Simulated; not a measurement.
# The interstitial Li_i (void) in C (Fd-3m) at charge 0

Wanted: the geometry of Li_i (void) at charge 0 in C (Fd-3m), and the states that it brings. We take a cell of 128 host atoms with 1 Li put in.

Main program and level: unnamed code; plane-wave PAW DFT, PBEsol; relaxation and single points of a defect supercell.

## Step 1: The structure

The cell holds 129 atoms: 128 C and 1 Li. Cell: a = 10.052 Å, b = 10.052 Å, c = 10.052 Å, α = 60.0°, β = 60.0°, γ = 60.0°. It derives from C (space group Fd-3m). Nearest the centre at fractional (0.188, 0.688, 0.688): Li129 at 0.00 Å, C61 at 1.54 Å, C55 at 1.54 Å, C31 at 1.54 Å, C63 at 1.54 Å, C54 at 1.78 Å, C56 at 1.78 Å, C62 at 1.78 Å.

Known beforehand: the electronic dielectric constant, 5.87, and the static one, 5.87, from a response run on this crystal (DFPT, PBEsol) at that run's own cell.

The cell's shortest repeat is 10.1 Å.

Spin is on, and the cell's moment is fixed at 1 μB.

## Step 2: Geometry, PBEsol

Random displacements of about 0.05 Å break the site symmetry at the start, so that the relaxation can reach a distorted minimum if there is one. Forces are taken at one point at (¼, ¼, ¼). The electron count is odd, so at least one spin is unpaired; this run locks the moment at 1 μB.

The input, q0_M1.relax/input.yaml:

```yaml
crystal:
  lattice:
    - [0.0, 1.77688093, 1.77688093]
    - [1.77688093, 0.0, 1.77688093]
    - [1.77688093, 1.77688093, 0.0]
  atoms:
    - { symbol: C, position: [0.0, 0.0, 0.0] }
    - { symbol: C, position: [0.25, 0.25, 0.25] }
  supercell: [4, 4, 4]
  defects:
    - { interstitial: { symbol: Li, position: [0.1875, 0.6875, 0.6875] } }
basis:
  ecutwfc: 420
  xc_grid: 2
hamiltonian:
  xc: pbesol
  pseudopotentials: { kind: paw, paw: { folder: soft_1 }, xc_functional: pbe }
kpoints:
  mp_grid: { grid: [1, 1, 1], shift: [0.25, 0.25, 0.25] }
magnetization:
  spin_polarized: true
  initial_magnetization: 1
  spin_locking: { lock_magnetization: hard }
scf:
  occupations: { method: fixed }
  max_iter: 60
output:
  forces: true
  charged_corrections: { epsilon: 5.87, static_epsilon: 5.87 }
relax:
  f_tol: 0.02
  max_steps: 80
  random_displacement: { amplitude: 0.05, seed: 926 }
checkpoint:
  write: "../q0_M1.relax.run"
  compress: false
  write_wavefunctions: true
  write_every: 100000
```

Launch:

```sh
$ dft run input.yaml --threads 4 --pin off --max-ram 7536MiB --backend cpu --events-out ev --progress --plain --runs-dir out
```

Numbers of over 12 decimals in the logs are rounded to 6 here.

The log of the run:

```text
[... repeated set-up lines and file paths are left out, and long positions are rounded to six places ...]
Engine: dft, aarch64-unknown-linux-gnu
Pseudopotentials: kind: paw
Pseudopotential: C, paw, valence charge 4, recommended cutoff 420 eV (normal), soft_1/C.paw
Pseudopotential: Li, paw, valence charge 3, recommended cutoff 420 eV (normal), soft_1/Li.paw
Functional definition: PBEsol
  exchange = pbesol_x
  correlation = pbesol_c
Crystal: 129 atoms, lattice volume = 718.100 Å³
Basis set: ecut = 420 eV, 14163 PW (Γ), exchange–correlation on 144×144×144 points (8 copies of the dense FFT grid, shifted against one another)
Bands: 387, of which v1, the nominal top of the filled ones, is band 258 counted from 1 (257 counted from 0)
Symmetry: 1 space group operations
k-points: 1
Non-local potential: C, projectors of the file, l = 0: 2, l = 1: 2, l = 2: 1
Non-local potential: Li, projectors of the file, l = 0: 3, l = 1: 2, l = 2: 1
PAW form: soft (Blöchl's): semilocal exchange-correlation on the pseudo side does not see the compensation charge
PAW frozen core: C, regenerated for the run's functional, and the local potential with it (the file was generated under x = pbe(κ = 0.804, μ = 0.219515), c = pbe(β = 0.066725))
PAW one-centre angular grid: C, 110 points (default); XC on 64 Gauss nodes
PAW one-centre angular grid: Li, 110 points (default); XC on 64 Gauss nodes
Initial density: superposition of atomic densities (chi_scale 0.1, normalization cell, long waves kept (reshape's long-wave potential 0.15 eV rms))
Starting moments: Σ|m| = 1 μB on 129 of 129 sites
Initial wavefunctions: pseudopotential atomic-orbital guess
Functional: x = pbesol(κ = 0.804, μ = 0.123457), c = pbesol(β = 0.046)
SCF iter   1: F=—  HF=-31796.944472 eV  |F-HF|=—  |Δ(HF+E_count)|=         —  Δρ=7.08e-2 (↑7.07e-2 ↓7.08e-2)  dr2=1.10e2  dr2_m=2.16e-2  M=1.000 μB ∫|m|=1.001 μB  β_m=0.30  ethr=3.10e-3  ⟨swp⟩=4.0  Hψ=2616  notcnv=0  defer=248
preconditioner: auto → Resta (q_TF=auto, 2.581 Å⁻¹)  ε∞=4.3  [insulator: Δε(μ)=0.138 eV  Ē_g=17.232 eV  n_scr=180 (ndim 8)  ℏωp=31.4 eV  f_vac=0.000  ε∞_Penn≈4.3]
spin=Collinear: Resta preconditioning applied to the charge; magnetization (m = ρ↑ − ρ↓) channel mixes plain (no charge-response kernel on spin).
SCF iter   2: F=—  HF=-31777.086448 eV  |F-HF|=—  |Δ(HF+E_count)|=    1.99e1  Δρ=5.13e-2 (↑5.11e-2 ↓5.13e-2)  dr2=5.67e1  dr2_m=5.04e-3  M=1.000 μB ∫|m|=1.008 μB  β_m=0.65  ethr=3.10e-3  ⟨swp⟩=2.5  Hψ=1209  notcnv=0  defer=242
SCF iter   3: F=—  HF=-31755.502517 eV  |F-HF|=—  |Δ(HF+E_count)|=    2.16e1  Δρ=4.35e-3 (↑4.35e-3 ↓4.19e-3)  dr2=2.99e-1  dr2_m=1.25e-3  M=1.000 μB ∫|m|=1.021 μB  β_m=0.72  ethr=3.10e-3  ⟨swp⟩=4.0  Hψ=1083  notcnv=0  defer=253
SCF iter   4: F=—  HF=-31755.621387 eV  |F-HF|=—  |Δ(HF+E_count)|=   1.19e-1  Δρ=1.65e-3 (↑1.65e-3 ↓1.58e-3)  dr2=3.17e-2  dr2_m=1.10e-4  M=1.000 μB ∫|m|=1.024 μB  β_m=0.86  ethr=5.81e-5  ⟨swp⟩=3.0  Hψ=1307  notcnv=0  defer=255
SCF iter   5: F=—  HF=-31755.646836 eV  |F-HF|=—  |Δ(HF+E_count)|=   2.54e-2  Δρ=2.44e-4 (↑2.44e-4 ↓2.43e-4)  dr2=1.64e-3  dr2_m=3.16e-6  M=1.000 μB ∫|m|=1.025 μB  β_m=0.81  ethr=6.16e-6  ⟨swp⟩=3.0  Hψ=1053  notcnv=0  defer=255
SCF iter   6: F=—  HF=-31755.646141 eV  |F-HF|=—  |Δ(HF+E_count)|=   6.95e-4  Δρ=5.78e-5 (↑5.78e-5 ↓5.49e-5)  dr2=6.41e-5  dr2_m=5.60e-7  M=1.000 μB ∫|m|=1.025 μB  β_m=0.85  ethr=3.18e-7  ⟨swp⟩=2.0  Hψ=1047  notcnv=0  defer=255
SCF iter   7: F=-31755.646166 eV  HF=-31755.646166 eV  |F-HF|=6.52e-7  |Δ(HF+E_count)|=   2.51e-5  Δρ=1.54e-5 (↑1.53e-5 ↓1.54e-5)  dr2=4.04e-6  dr2_m=1.03e-8  M=1.000 μB ∫|m|=1.025 μB  ethr=1.94e-9  ⟨swp⟩=4.0  Hψ=1886  notcnv=0
SCF 1 converged in 7 iterations: F = -31755.646166 eV  dr2 = 4.04e-6
  greatest PAW one-centre occupation: 1.004 electrons in one spin orbital (limit 2), on the Li atom at site 128 (counted from 0), in its partial waves of l = 0
relax step   1: F+E_penalty+E_count = -31755.64616572 eV  Δ(F+E_penalty+E_count) = +0.000e0 eV  max|allowed force component| = 4.767e0 eV/Å  Δτ_max = 0.0000 Å  (7 SCF iters, dr2 threshold 1.00e-5 eV, accepted)
[... the SCF cycles and remarks between the steps are left out from here to the last step ...]
relax step   2: F+E_penalty+E_count = -31762.08571378 eV  Δ(F+E_penalty+E_count) = -6.440e0 eV  max|allowed force component| = 2.274e0 eV/Å  Δτ_max = 0.0682 Å  (5 SCF iters, dr2 threshold 1.00e-4 eV, accepted)
relax step   3: F+E_penalty+E_count = -31763.89908115 eV  Δ(F+E_penalty+E_count) = -1.813e0 eV  max|allowed force component| = 4.470e-1 eV/Å  Δτ_max = 0.0623 Å  (6 SCF iters, dr2 threshold 1.00e-4 eV, accepted)
relax step   4: F+E_penalty+E_count = -31763.79076243 eV  Δ(F+E_penalty+E_count) = +1.083e-1 eV  max|allowed force component| = 7.180e-1 eV/Å  Δτ_max = 0.0612 Å  (6 SCF iters, dr2 threshold 1.25e-5 eV, rejected (line search))
relax step   5: F+E_penalty+E_count = -31763.94131899 eV  Δ(F+E_penalty+E_count) = -4.224e-2 eV  max|allowed force component| = 1.537e-1 eV/Å  Δτ_max = 0.0229 Å  (7 SCF iters, accepted)
relax step   6: F+E_penalty+E_count = -31763.94142901 eV  Δ(F+E_penalty+E_count) = -1.100e-4 eV  max|allowed force component| = 2.799e-1 eV/Å  Δτ_max = 0.0205 Å  (6 SCF iters, dr2 threshold 1.48e-6 eV, accepted)
relax step   7: F+E_penalty+E_count = -31763.94930639 eV  Δ(F+E_penalty+E_count) = -7.877e-3 eV  max|allowed force component| = 1.256e-1 eV/Å  Δτ_max = 0.0063 Å  (5 SCF iters, dr2 threshold 9.26e-6 eV, accepted)
relax step   8: F+E_penalty+E_count = -31763.95211642 eV  Δ(F+E_penalty+E_count) = -2.810e-3 eV  max|allowed force component| = 1.244e-1 eV/Å  Δτ_max = 0.0039 Å  (5 SCF iters, dr2 threshold 3.17e-6 eV, accepted)
relax step   9: F+E_penalty+E_count = -31763.95172110 eV  Δ(F+E_penalty+E_count) = +3.953e-4 eV  max|allowed force component| = 1.891e-1 eV/Å  Δτ_max = 0.0152 Å  (6 SCF iters, dr2 threshold 3.12e-6 eV, rejected (line search))
relax step  10: F+E_penalty+E_count = -31763.95513582 eV  Δ(F+E_penalty+E_count) = -3.019e-3 eV  max|allowed force component| = 7.914e-2 eV/Å  Δτ_max = 0.0074 Å  (7 SCF iters, accepted)
relax step  11: F+E_penalty+E_count = -31763.95536780 eV  Δ(F+E_penalty+E_count) = -2.320e-4 eV  max|allowed force component| = 1.106e-1 eV/Å  Δτ_max = 0.0124 Å  (6 SCF iters, dr2 threshold 2.53e-6 eV, accepted)
relax step  12: F+E_penalty+E_count = -31763.95701578 eV  Δ(F+E_penalty+E_count) = -1.648e-3 eV  max|allowed force component| = 7.659e-2 eV/Å  Δτ_max = 0.0039 Å  (5 SCF iters, dr2 threshold 4.95e-6 eV, accepted)
relax step  13: F+E_penalty+E_count = -31763.95867242 eV  Δ(F+E_penalty+E_count) = -1.657e-3 eV  max|allowed force component| = 9.796e-2 eV/Å  Δτ_max = 0.0041 Å  (5 SCF iters, dr2 threshold 2.81e-6 eV, accepted)
relax step  14: F+E_penalty+E_count = -31763.45579844 eV  Δ(F+E_penalty+E_count) = +5.029e-1 eV  max|allowed force component| = 2.574e0 eV/Å  Δτ_max = 0.1417 Å  (8 SCF iters, dr2 threshold 4.60e-6 eV, rejected (line search))
relax step  15: F+E_penalty+E_count = -31763.96272816 eV  Δ(F+E_penalty+E_count) = -4.056e-3 eV  max|allowed force component| = 1.527e-1 eV/Å  Δτ_max = 0.0119 Å  (9 SCF iters, accepted)
relax step  16: F+E_penalty+E_count = -31763.96998153 eV  Δ(F+E_penalty+E_count) = -7.253e-3 eV  max|allowed force component| = 2.382e-1 eV/Å  Δτ_max = 0.0149 Å  (5 SCF iters, dr2 threshold 2.33e-5 eV, accepted)
relax step  17: F+E_penalty+E_count = -31763.98136899 eV  Δ(F+E_penalty+E_count) = -1.139e-2 eV  max|allowed force component| = 3.687e-1 eV/Å  Δτ_max = 0.0188 Å  (5 SCF iters, dr2 threshold 5.67e-5 eV, accepted)
relax step  18: F+E_penalty+E_count = -31763.99562128 eV  Δ(F+E_penalty+E_count) = -1.425e-2 eV  max|allowed force component| = 4.936e-1 eV/Å  Δτ_max = 0.0204 Å  (5 SCF iters, dr2 threshold 1.00e-4 eV, accepted)
relax step  19: F+E_penalty+E_count = -31764.01015877 eV  Δ(F+E_penalty+E_count) = -1.454e-2 eV  max|allowed force component| = 5.845e-1 eV/Å  Δτ_max = 0.0178 Å  (4 SCF iters, dr2 threshold 1.00e-4 eV, accepted)
relax step  20: F+E_penalty+E_count = -31763.75344211 eV  Δ(F+E_penalty+E_count) = +2.567e-1 eV  max|allowed force component| = 1.583e0 eV/Å  Δτ_max = 0.1944 Å  (6 SCF iters, dr2 threshold 1.00e-4 eV, rejected (line search))
relax step  21: F+E_penalty+E_count = -31764.07258602 eV  Δ(F+E_penalty+E_count) = -6.243e-2 eV  max|allowed force component| = 4.224e-1 eV/Å  Δτ_max = 0.0972 Å  (8 SCF iters, accepted)
relax step  22: F+E_penalty+E_count = -31764.08805223 eV  Δ(F+E_penalty+E_count) = -1.547e-2 eV  max|allowed force component| = 1.871e-1 eV/Å  Δτ_max = 0.0296 Å  (5 SCF iters, dr2 threshold 9.32e-5 eV, accepted)
relax step  23: F+E_penalty+E_count = -31764.09013733 eV  Δ(F+E_penalty+E_count) = -2.085e-3 eV  max|allowed force component| = 1.455e-1 eV/Å  Δτ_max = 0.0258 Å  (5 SCF iters, dr2 threshold 6.87e-6 eV, accepted)
relax step  24: F+E_penalty+E_count = -31764.09172561 eV  Δ(F+E_penalty+E_count) = -1.588e-3 eV  max|allowed force component| = 5.941e-2 eV/Å  Δτ_max = 0.0048 Å  (5 SCF iters, dr2 threshold 4.15e-6 eV, accepted)
relax step  25: F+E_penalty+E_count = -31764.09206661 eV  Δ(F+E_penalty+E_count) = -3.410e-4 eV  max|allowed force component| = 2.908e-2 eV/Å  Δτ_max = 0.0033 Å  (5 SCF iters, dr2 threshold 5.89e-7 eV, accepted)
SCF iter   1: F=—  HF=-31764.092989 eV  |F-HF|=—  |Δ(HF+E_count)|=         —  Δρ=8.22e-5 (↑8.22e-5 ↓7.31e-5)  dr2=1.53e-4  dr2_m=1.84e-6  M=1.000 μB ∫|m|=1.088 μB  β_m=0.30  ethr=3.48e-7  ⟨swp⟩=4.0  Hψ=1343  notcnv=0  defer=255
SCF iter   2: F=—  HF=-31764.092966 eV  |F-HF|=—  |Δ(HF+E_count)|=   2.30e-5  Δρ=5.26e-5 (↑5.26e-5 ↓4.86e-5)  dr2=5.44e-5  dr2_m=6.61e-7  M=1.000 μB ∫|m|=1.088 μB  β_m=0.53  ethr=2.97e-8  ⟨swp⟩=2.0  Hψ=792  notcnv=0  defer=241
SCF iter   3: F=—  HF=-31764.092242 eV  |F-HF|=—  |Δ(HF+E_count)|=   7.24e-4  Δρ=1.03e-5 (↑1.03e-5 ↓1.03e-5)  dr2=2.00e-6  dr2_m=1.68e-8  M=1.000 μB ∫|m|=1.088 μB  β_m=0.62  ethr=1.06e-8  ⟨swp⟩=2.0  Hψ=1048  notcnv=0  defer=241
SCF iter   4: F=—  HF=-31764.092242 eV  |F-HF|=—  |Δ(HF+E_count)|=   5.24e-7  Δρ=2.22e-6 (↑2.22e-6 ↓2.19e-6)  dr2=1.49e-7  dr2_m=7.84e-10  M=1.000 μB ∫|m|=1.088 μB  β_m=0.73  ethr=3.88e-10  ⟨swp⟩=2.0  Hψ=1048  notcnv=0  defer=241
SCF iter   5: F=-31764.092242 eV  HF=-31764.092242 eV  |F-HF|=4.95e-10  |Δ(HF+E_count)|=   2.62e-8  Δρ=5.03e-7 (↑5.03e-7 ↓4.74e-7)  dr2=4.83e-9  dr2_m=5.29e-11  M=1.000 μB ∫|m|=1.088 μB  ethr=1.94e-11  ⟨swp⟩=3.0  Hψ=1576  notcnv=0
SCF 26 converged in 5 iterations: F = -31764.092242 eV  dr2 = 4.83e-9
relax step  26: F+E_penalty+E_count = -31764.09224165 eV  Δ(F+E_penalty+E_count) = -1.750e-4 eV  max|allowed force component| = 7.379e-3 eV/Å  Δτ_max = 0.0014 Å  (5 SCF iters, accepted)
NSCF: frozen V_eff on 1 k-points
the band table was solved once a step of the walk had ended and its energy, with any forces and stress, was formed, with the checks that follow a solve (3606 applications of the Hamiltonian). They found nothing against the state; [...]
SCF converged after 5 iterations
Magnetization: 1.0000 μB (258.0000 up, 257.0000 down)
Absolute magnetization: 1.0885 μB (∫|ρ↑−ρ↓|, with the PAW one-centre terms)
Spin contamination: 0.0012 ħ² per cell (⟨S²⟩ above its minimum at these occupations)
Per-site moments (μB) at R_I (Å): [(0.000348472, 0.634194), (0.000477659, 0.633936), (0.000439149, 0.633936), [... 126 left out ...]
Free energy (F): -31764.092242 eV
Harris-Foulkes:  -31764.092242 eV  (|F-HF|=4.95e-10)
Internal energy: -31764.092242 eV  (E = F + TS)
E sigma→0 (E₀):  -31764.092242 eV
Fermi energy:    17.027655 (↑ 17.027655, ↓ 13.576836) eV
--- Per-component energies (eV) ---
  E_band       = 2263.508541
  E_kinetic    = 11584.476489
  E_local      = -7056.961202  (includes V_loc(G=0)·N_el)
  E_nonlocal   = 2926.698769
  E_hartree    = 1691.080976
  E_xc         = -6093.135489
  E_vxc        = -7550.073871  (∫ρ·V_xc dr)
  E_paw        = -12325.867592  (= ΣΔE_a)
  E_vpaw       = -1022.796590  (= ΣTr[D̂ρ^β])
  E_aug_tail   = 0.002864  (compensation charges beyond the density's cutoff)
  E_ewald      = -22493.087918
  E_core_change = 2.700862  (= ΣΔE_core)
  E_smearing   = -0.000000  (= −TS)
  E_closure    = 0.000000  (closes the sum)
  Σ components = -31764.092242   (vs F -31764.092242, Δ=0.00e0)
--- Forces (eV/Å), atoms counted from 1 ---
  atom   1  C     -0.00110213    -0.00029600     0.00082411
  atom   2  C     -0.00040550    -0.00043946    -0.00083920
  [... 27 atoms left out ...]
  atom  30  C      0.00088712    -0.00434577    -0.00427566
  atom  31  C     -0.00306524     0.00214792     0.00737898
  atom  32  C      0.00224378     0.00356508    -0.00190042
  [... 21 atoms left out ...]
  atom  54  C      0.00092220    -0.00019252    -0.00014703
  atom  55  C     -0.00382480     0.00519502    -0.00383327
  atom  56  C      0.00160755    -0.00160592    -0.00024145
  [... 4 atoms left out ...]
  atom  61  C     -0.00025771    -0.00080864     0.00253442
  atom  62  C     -0.00078711     0.00076694     0.00249929
  atom  63  C      0.00179026     0.00009102    -0.00048020
  [... 65 atoms left out ...]
  atom 129  Li     0.00376982    -0.00167897    -0.00033389
  max |Σ_I F_I| component: 9.83e-6 eV/Å
--- Band table (eV) ---
  k-point 0 ↑: bands = ["-32.0349", "-7.9887", "-7.1280", "-6.6135", [... 379 left out ...] "24.5343", "24.5484", "24.5716", "24.5914"]
  k-point 0 ↓: bands = ["-32.0255", "-7.9788", "-7.1183", "-6.5980", [... 379 left out ...] "24.5453", "24.5583", "24.5832", "24.5998"]
--- Relaxed structure (26 steps of the walk, 22 accepted, 0 SCFs on fresh bases) ---
  F+E_penalty+E_count = -31764.09224165 eV   max|allowed force component| = 7.379e-3 eV/Å
  atoms:
    - { symbol: C, position: [0.000438, 0.000138, 0.000433] }
    - { symbol: C, position: [0.063023, 0.062819, 0.062693] }
    [... 27 atoms left out ...]
    - { symbol: C, position: [0.059235, 0.815375, 0.560473] }
    - { symbol: C, position: [-0.014882, 0.753949, 0.756070] }
    - { symbol: C, position: [0.059225, 0.815469, 0.816028] }
    [... 21 atoms left out ...]
    - { symbol: C, position: [0.321722, 0.555720, 0.560000] }
    - { symbol: C, position: [0.279269, 0.482037, 0.744289] }
    - { symbol: C, position: [0.321358, 0.556123, 0.813603] }
    [... 4 atoms left out ...]
    - { symbol: C, position: [0.252984, 0.751885, 0.493583] }
    - { symbol: C, position: [0.315292, 0.814424, 0.560734] }
    - { symbol: C, position: [0.253018, 0.751983, 0.752466] }
    [... 65 atoms left out ...]
    - { symbol: Li, position: [0.182508, 0.675368, 0.696462] }
```

Wall time 10 min (4 threads of Arm Neoverse V2, shared host); peak memory 3.3 GiB.

Relaxation path (22 of 26):

```tsv
step	energy less that of the first step (eV)	largest force component (eV/Å)
1	0.0000	4.7671
2	-6.4395	2.2741
3	-8.2529	0.4470
5	-8.2952	0.1537
6	-8.2953	0.2799
7	-8.3031	0.1256
8	-8.3060	0.1244
9	-8.3056	0.1891
11	-8.3092	0.1106
12	-8.3109	0.0766
13	-8.3125	0.0980
14	-7.8096	2.5741
15	-8.3166	0.1527
16	-8.3238	0.2382
18	-8.3495	0.4936
19	-8.3640	0.5845
20	-8.1073	1.5826
21	-8.4264	0.4224
22	-8.4419	0.1871
24	-8.4456	0.0594
25	-8.4459	0.0291
26	-8.4461	0.0074
```

Relaxation steps 4, 9, 14, 20 were tried and not accepted.

The atoms that moved most (Å, from the sites as typed, ahead of the random displacement, the mean shift of all atoms taken out):

```tsv
atom	dx	dy	dz	length
C55	-0.169	0.161	0.077	0.246
C24	0.118	-0.111	-0.122	0.202
Li129	-0.023	0.021	-0.125	0.129
C31	0.071	-0.070	-0.081	0.128
C54	-0.067	0.041	0.014	0.079
C56	-0.038	0.064	0.015	0.076
C128	0.042	-0.041	-0.022	0.063
C61	-0.033	-0.031	0.032	0.055
```

The largest force component ends at 0.0074 eV/Å, within the tolerance of 0.02 eV/Å. The energy fell by 8.45 eV, counted from the randomly displaced start.

Neighbours of Li129 at the end:

```tsv
atom	distance (Å)
C55	1.611
C31	1.624
C61	1.668
C63	1.670
C24	1.784
C56	1.825
C54	1.826
C30	1.847
C32	1.850
```

[end of part 1 of 2]

[Logs are printed without paths, hosts, clocks, repeated set-up lines and the standing remarks that a program may print on its own settings, such as how far it seeks lower states.]

[Hosts, paths, dates, database ids (printed as entryN), source tags and the programs' standing remarks are cut or masked in the printed files.]

[A defect's name tells the site on which it was built; relaxed atoms can leave that site.]

[For some hosts the program warned that the k-mesh of the response run may be too coarse for force constants and the static dielectric constant; such warnings are not shown here.]
